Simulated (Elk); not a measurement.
## Collinear magnetic orders of CrSe2 with Elk

A self-consistent run ends on one state, which hangs on the start. Several orders of CrSe2 are started in Elk and their energies compared.

Method: PBE with U = 3.50 eV on Cr d; all-electron APW+lo, Dirac cores, scalar-relativistic bands, in Elk 11.2.3 (patched build).

## Step 1: Set-up

Symmetry: P-3m1, No. 164, trigonal system. Conventional cell: a = 3.528 Å, b = 3.528 Å, c = 5.773 Å, α = 90.00°, β = 90.00°, γ = 120.00°. Cr has 6 Se at 2.49 Å nearest. Nearest to Se lie 3 Cr at 2.49 Å. Farther neighbours and most contacts between anions are not listed.

The cell comes from a database of computed structures and need not be the stable phase.

## Step 2: Order 1, typed as ferro +

Parallel moments need no larger cell; this start tests for a ferromagnetic state only. A Hubbard term is added for the open shell, at a value in common use.

The last three numbers of an atom's line are a seed field in its sphere. It points against the wanted moment and shrinks by the factor reducebf each loop.

elk.in

```
tasks
  0
  33
  73

xctype
  20

rgkmax
  7.0

nempty
  8

swidth
  0.001837

reducebf
  0.6

epsengy
  1e-05

maxscl
  100

lmaxi
  3

lmaxo
  10

lmaxapw
  10

spinpol
  .true.

sppath
  './'

avec
  6.66707811846 0.00000000000 0.00000000000
  -3.33353905923 5.77385901953 0.00000000000
  0.00000000000 0.00000000000 10.90943968080

atoms
  2
  'Cr.in'
  1
  0.0000000000 0.0000000000 0.0000000000   0.000000 0.000000 -0.300000
  'Se.in'
  2
  0.6666666700 0.3333333300 0.7528510100   0.000000 0.000000 0.000000
  0.3333333300 0.6666666700 0.2471489900   0.000000 0.000000 0.000000

ngridk
  8 8 4

dft+u
  1 1
  1 2 0.128623 0.000000

plot3d
  0 0 0
  1 0 0
  0 1 0
  0 0 1
  18 18 29
```

Launch:

```console
$ OMP_NUM_THREADS=4 elk
```

Numbers of over 12 decimals in the logs are rounded to 6 here.

The program printed:

```text
Warning(init1): few empty states an atom for a second variation :    8.000000000
 they are its basis, with spin, DFT+U, afieldc (12 by default), in Hartree-Fock and RDMFT; 30 and more for pressures

--- INFO.OUT ---
┌─────────────────────────┐
│ Elk code version 11.2.3 │
└─────────────────────────┘

All units are atomic (Hartree, Bohr, etc.)

┌─────────────────────────────────────────────────┐
│ Ground-state run starting from atomic densities │
└─────────────────────────────────────────────────┘

Lattice vectors :
   6.667078118       0.000000000       0.000000000
  -3.333539059       5.773859020       0.000000000
   0.000000000       0.000000000       10.90943968

Reciprocal lattice vectors :
  0.9424196320      0.5441062283      -0.000000000
   0.000000000       1.088212457       0.000000000
   0.000000000      -0.000000000      0.5759402399

Unit cell volume      :    419.9563618
Brillouin zone volume :   0.5906571158

Muffin-tin inner radius fraction :   0.1000000000E-01

Nuclei treated as point charges

Species : 1 (Cr)
 parameters loaded from : Cr.in
 name : chromium
 nuclear charge    :   -24.00000000
 electronic charge :    24.00000000
 atomic mass :    94783.09202
 muffin-tin radius :    2.324810923
 number of radial points in muffin-tin :    993
 inner part over the whole radius :   0.9951229075E-02
 number on inner part of muffin-tin    :    699
 approximate nuclear radius :   0.6987106690E-04
 number of mesh points to nuclear radius :    329
 atomic positions (lattice), magnetic fields (Cartesian) :
  1 :   0.00000000  0.00000000  0.00000000    0.00000000  0.00000000 -0.30000000

Species : 2 (Se)
 parameters loaded from : Se.in
 name : selenium
 nuclear charge    :   -34.00000000
 electronic charge :    34.00000000
 atomic mass :    143935.2749
 muffin-tin radius :    2.324810923
 number of radial points in muffin-tin :    993
 inner part over the whole radius :   0.9911049340E-02
 number on inner part of muffin-tin    :    702
 approximate nuclear radius :   0.7785908700E-04
 number of mesh points to nuclear radius :    343
 atomic positions (lattice), magnetic fields (Cartesian) :
  1 :  -0.33333333  0.33333333 -0.24714899    0.00000000  0.00000000  0.00000000
  2 :   0.33333333 -0.33333333  0.24714899    0.00000000  0.00000000  0.00000000

Total number of atoms per unit cell :    3
Total muffin-tin volume :    157.8965993
 ratio of muffin-tin to unit cell volume :   0.3759833488

Spin treatment :
 spin-polarised
 global magnetic field (Cartesian) :    0.000000000       0.000000000       0.000000000
 collinear magnetisation in z-direction

Number of Bravais lattice symmetries :   24
Number of crystal symmetries         :   12
Crystal has inversion symmetry
Real symmetric eigensolver will be used

k-point grid :      8     8     4
k-point offset :    0.000000000       0.000000000       0.000000000
k-point set is reduced with full crystal symmetry group
Total number of k-points :       35

Muffin-tin radius times maximum |G+k| :    7.000000000
 using average radius
Maximum |G+k| for APW functions       :    3.010997553
Maximum (1/2)|G+k|²                   :    4.533053132
Maximum |G| for potential and density :    12.00000000
Constant for pseudocharge density :    7
 order of it for each species :   14  14
 order of it for pair densities of each species (exact exchange by exxq0 0: 18) :   10  10
Radial integration step length :    1

G-vector grid sizes :     27    27    42
Number of G-vectors :    12287

Maximum angular momentum used for
 APW functions            :   10
 outer part of muffin-tin :   10
 inner part of muffin-tin :    3

Total nuclear charge    :   -92.00000000
Total core charge       :    46.00000000
Total valence charge    :    46.00000000
Total excess charge     :    0.000000000
Total electronic charge :    92.00000000

Effective Wigner radius, rₛ :    1.029064452

Number of empty states         :     24
Total number of valence states :     96
Total number of core states    :     46

Third-order local-orbitals added for an l without core states : T
Total number of local-orbitals :     63

Exchange-correlation functional :     20     0     0
 Perdew-Burke-Ernzerhof, Phys. Rev. Lett. 77, 3865 (1996)
 gradient requirement :    1
 generalised gradient approximation (GGA)

DFT+U calculation
 fully localised limit (FLL)
 see Phys. Rev. B 52, R5467 (1995)
 species : 1 (Cr), l = 2, U =   0.12862300, J =   0.00000000

Smearing type :    3
 Fermi-Dirac
Smearing width :   0.1837000000E-02
Effective electronic temperature (K) :    580.0787206

Mixing type :    3
 Broyden mixing, J. Phys. A: Math. Gen. 17, L317 (1984)

Kohn-Sham potential initialised from atomic data

┌──────────────────────────────┐
│ Self-consistent loop started │
└──────────────────────────────┘

┌─────────────────┐
│ Loop number : 1 │
└─────────────────┘

Energies :
 Fermi                       :     0.147029
 sum of occupied eigenvalues :     -3435.5848083347
 electron kinetic            :      6033.3571661917
 core electron kinetic       :      5523.4222092807
 Coulomb                     :     -11720.673619481
 Coulomb potential           :     -9179.6447492823
 nuclear-nuclear             :     -749.65308635128
 electron-nuclear            :     -12778.810404260
 Hartree                     :      1807.7898711312
 Madelung                    :     -7130.8512448394
 xc potential                :     -289.22411160074
 xc effective B-field        :    -0.66749586625845E-01
 external B-field            :      0.000000
 exchange                    :     -219.76286001166
 correlation                 :     -4.420981
 DFT+U                       :     0.70986108903113E-01
 electron entropic           :    -0.13679648434062E-02
 total energy                :     -5911.4306759243
 (external B-field energy excluded from total)

Density of states at Fermi energy :    129.5870266
 (states/Hartree/unit cell)

Estimated indirect band gap :   0.4139419496E-03
 from k-point 28 to k-point 15
Estimated direct band gap   :   0.2132257118E-02
 at k-point 29

Charges :
 core                        :    46.00000000
 valence                     :    46.00000000
 interstitial                :    5.369753337
 muffin-tins (core leakage)
  species : 1 (Cr)
   atom 1                    :    21.26620801     ( -0.2216345383E-06)
  species : 2 (Se)
   atom 1                    :    32.68201933     (  0.9558201929E-04)
   atom 2                    :    32.68201933     (  0.9558201929E-04)
 total in muffin-tins        :    86.63024666
 total calculated charge     :    91.99980604
 total charge                :    92.00000000
 error                       :   0.1939634098E-03

Moments :
 interstitial                :   0.2345374796
 muffin-tins
  species : 1 (Cr)
   atom 1                    :    1.719904693
  species : 2 (Se)
   atom 1                    :  -0.2148037789E-01
   atom 2                    :  -0.2148037789E-01
 total in muffin-tins        :    1.676943937
 total moment                :    1.911481417

┌─────────────────┐
│ Loop number : 2 │
└─────────────────┘

Energies :
 Fermi                       :     0.139968
 sum of occupied eigenvalues :     -3435.5740549556
 electron kinetic            :      6033.9296551774
 core electron kinetic       :      5523.4754566869
 Coulomb                     :     -11720.683886867
 Coulomb potential           :     -9179.7566203956
 nuclear-nuclear             :     -749.65308635128
 electron-nuclear            :     -12778.696239955
 Hartree                     :      1807.6654394394
 Madelung                    :     -7130.8055766695
 xc potential                :     -289.64611215416
 xc effective B-field        :    -0.80577890147192E-01
 external B-field            :      0.000000
 exchange                    :     -219.76569387706
 correlation                 :     -4.418782
 DFT+U                       :     0.78164249844252E-01
 electron entropic           :    -0.68062292086151E-03
 total energy                :     -5910.8612234770
 (external B-field energy excluded from total)

Density of states at Fermi energy :    58.40699793
 (states/Hartree/unit cell)

Estimated indirect band gap :   0.2246872999E-02
 from k-point 25 to k-point 11
Estimated direct band gap   :   0.4371890225E-02
 at k-point 10

Charges :
 core                        :    46.00000000
 valence                     :    46.00000000
 interstitial                :    5.370559442
 muffin-tins (core leakage)
  species : 1 (Cr)
   atom 1                    :    21.16741914     ( -0.2216352772E-06)
  species : 2 (Se)
   atom 1                    :    32.73101071     (  0.9564518718E-04)
   atom 2                    :    32.73101071     (  0.9564518718E-04)
 total in muffin-tins        :    86.62944056
 total calculated charge     :    91.99980633
 total charge                :    92.00000000
 error                       :   0.1936653937E-03

Moments :
 interstitial                :   0.2370951675
 muffin-tins
  species : 1 (Cr)
   atom 1                    :    1.832740922
  species : 2 (Se)
   atom 1                    :  -0.3491956992E-01
   atom 2                    :  -0.3491956992E-01
 total in muffin-tins        :    1.762901782
 total moment                :    1.999996949

RMS change in Kohn-Sham potential (target) :    3.110749477     (  0.1000000000E-05)
Absolute change in total energy (target)   :   0.5694524473     (  0.1000000000E-04)

[... loops 3 to 65 left out ...]

┌──────────────────┐
│ Loop number : 66 │
└──────────────────┘

Energies :
 Fermi                       :     0.190150
 sum of occupied eigenvalues :     -3426.6765806790
 electron kinetic            :      6039.5551871513
 core electron kinetic       :      5522.7146164471
 Coulomb                     :     -11726.090829828
 Coulomb potential           :     -9173.7664431310
 nuclear-nuclear             :     -749.65308635128
 electron-nuclear            :     -12795.650151377
 Hartree                     :      1819.2124079006
 Madelung                    :     -7139.2076082622
 xc potential                :     -292.37809244489
 xc effective B-field        :    -0.87232333646595E-01
 external B-field            :      0.000000
 exchange                    :     -220.47187289582
 correlation                 :     -4.425978
 DFT+U                       :     0.158392
 electron entropic           :    -0.48718419534074E-03
 total energy                :     -5911.2755883603
 (external B-field energy excluded from total)

Density of states at Fermi energy :    43.41606393
 (states/Hartree/unit cell)

Estimated indirect band gap :   0.1067244528E-02
 from k-point 23 to k-point 18
Estimated direct band gap   :   0.4969630732E-02
 at k-point 23

Charges :
 core                        :    46.00000000
 valence                     :    46.00000000
 interstitial                :    4.912095672
 muffin-tins (core leakage)
  species : 1 (Cr)
   atom 1                    :    22.52890410     ( -0.2216371175E-06)
  species : 2 (Se)
   atom 1                    :    32.27950011     (  0.9524530568E-04)
   atom 2                    :    32.27950011     (  0.9524530568E-04)
 total in muffin-tins        :    87.08790433
 total calculated charge     :    91.99980654
 total charge                :    92.00000000
 error                       :   0.1934559845E-03

Moments :
 interstitial                :   0.4200265433E-02
 muffin-tins
  species : 1 (Cr)
   atom 1                    :    1.220264334
  species : 2 (Se)
   atom 1                    :  -0.9832440926E-01
   atom 2                    :  -0.9832440926E-01
 total in muffin-tins        :    1.023615515
 total moment                :    1.027815781

RMS change in Kohn-Sham potential (target) :   0.3461827477E-06 (  0.1000000000E-05)
Absolute change in total energy (target)   :   0.3977363122E-05 (  0.1000000000E-04)

Convergence targets achieved

┌──────────────────┐
│ Loop number : 67 │
└──────────────────┘

Energies :
 Fermi                       :     0.190150
 sum of occupied eigenvalues :     -3426.6765787191
 electron kinetic            :      6039.5551571119
 core electron kinetic       :      5522.7146185446
 Coulomb                     :     -11726.090799157
 Coulomb potential           :     -9173.7664923938
 nuclear-nuclear             :     -749.65308635128
 electron-nuclear            :     -12795.650038535
 Hartree                     :      1819.2123257299
 Madelung                    :     -7139.2075529598
 xc potential                :     -292.37801111221
 xc effective B-field        :    -0.87232419352276E-01
 external B-field            :      0.000000
 exchange                    :     -220.47186802392
 correlation                 :     -4.425978
 DFT+U                       :     0.158391
 electron entropic           :    -0.48721636552597E-03
 total energy                :     -5911.2755839256
 (external B-field energy excluded from total)

Density of states at Fermi energy :    43.41911517
 (states/Hartree/unit cell)

Estimated indirect band gap :   0.1065573949E-02
 from k-point 23 to k-point 18
Estimated direct band gap   :   0.4967956948E-02
 at k-point 23

Charges :
 core                        :    46.00000000
 valence                     :    46.00000000
 interstitial                :    4.912098383
 muffin-tins (core leakage)
  species : 1 (Cr)
   atom 1                    :    22.52889358     ( -0.2216373574E-06)
  species : 2 (Se)
   atom 1                    :    32.27950402     (  0.9524530746E-04)
   atom 2                    :    32.27950402     (  0.9524530746E-04)
 total in muffin-tins        :    87.08790162
 total calculated charge     :    91.99980654
 total charge                :    92.00000000
 error                       :   0.1934559389E-03

Moments :
 interstitial                :   0.4201314768E-02
 muffin-tins
  species : 1 (Cr)
   atom 1                    :    1.220291216
  species : 2 (Se)
   atom 1                    :  -0.9832434955E-01
   atom 2                    :  -0.9832434955E-01
 total in muffin-tins        :    1.023642517
 total moment                :    1.027843832

┌──────────────────────────────┐
│ Self-consistent loop stopped │
└──────────────────────────────┘

Wrote STATE.OUT
```

Elapsed: 12 min, on 4 threads of AMD EPYC 7R43, shared host; peak memory 0.51 GiB.

Spin moment in the muffin-tin sphere by atom:

```tsv
atom	spin moment in the muffin-tin sphere (μB)
Cr1	1.22
Se2	-0.10
Se3	-0.10
```

Read from the output:

```
density of states at the Fermi level : 1.596 states/eV/cell
moment between the spheres           : 0 μB
magnetization                        : 1.028 μB
final state                          : ferromagnetic
```

After 67 cycles the largest moment stands at 1.22 μB.

[end of part 1 of 2]

[Logs and program files are shortened in this print: banners, set-up blocks, solver, clock and traceback lines can be left out without a mark of their own.]

[Logs are printed without paths, hosts, clocks, repeated set-up lines and the standing remarks that a program may print on its own settings, such as how far it seeks lower states.]

[Hosts, paths, dates, database ids (printed as entryN), source tags and the programs' standing remarks are cut or masked in the printed files.]

[Where a cell is said to come from a database of computed structures, the database is the Materials Project.]
